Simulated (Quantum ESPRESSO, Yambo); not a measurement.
Two runs on KI (Fm-3m).

```
K I
1.0
     0.00000    3.53277    3.53277
     3.53277    0.00000    3.53277
     3.53277    3.53277    0.00000
K I
1 1
Direct
  0.00000 0.00000 0.00000
  0.50000 0.50000 0.50000
```

The cell and positions come from the Crystallography Open Database and are kept as given unless a step says otherwise. Spin-orbit coupling is left out unless a run names it.

The first (Yambo, G0W0 on PBE, norm-conserving files, 4×4×4 mesh, 147 bands, screening to 149.7 eV, Godby-Needs plasmon pole) moved the gap on the mesh from 3.97 eV to 6.02 eV.

Q: What gap does the second give (Yambo, evGW on PBE, norm-conserving files, 4×4×4 mesh, 147 bands, screening to 149.7 eV, Godby-Needs plasmon pole, carried to self-consistency)?

6.85 eV, that is +0.82 eV from the first. Updating W too weakens the screening and widens the gap further.

The many-body steps are scalar-relativistic: spin-orbit coupling is not in them.

Wall times in the study that this comes from, which may hold more runs than are used here (PBE, KI, 2 atoms, cutoff 76 Ry), all on 16 MPI ranks of Intel Xeon 6975P-C (Granite Rapids), shared host:

| program | run | k-mesh | bands | runs | wall time |
| --- | --- | --- | --- | --- | --- |
| Quantum ESPRESSO's pw.x | SCF | 6×6×6 | – | 1 | 4.9 s |
| Quantum ESPRESSO's pw.x | states at fixed density | 4×4×4 | 147 | 1 | 6.1 s |

Each time is that of one step. Some steps read the files of earlier runs, which need not all be listed here.

[Paths, hosts, dates, memory and timing lines, banners, echoed tables and standing remarks are left out of the program output.]

[Logs are printed without paths, hosts, clocks, repeated set-up lines and the standing remarks that a program may print on its own settings, such as how far it seeks lower states.]

[Runs of the session that timed out or met a known fault of the program may be left out.]

[Hosts, paths, dates, database ids (printed as entryN), source tags and the programs' standing remarks are cut or masked in the printed files.]

[This study's Quantum ESPRESSO runs used version 7.5.]
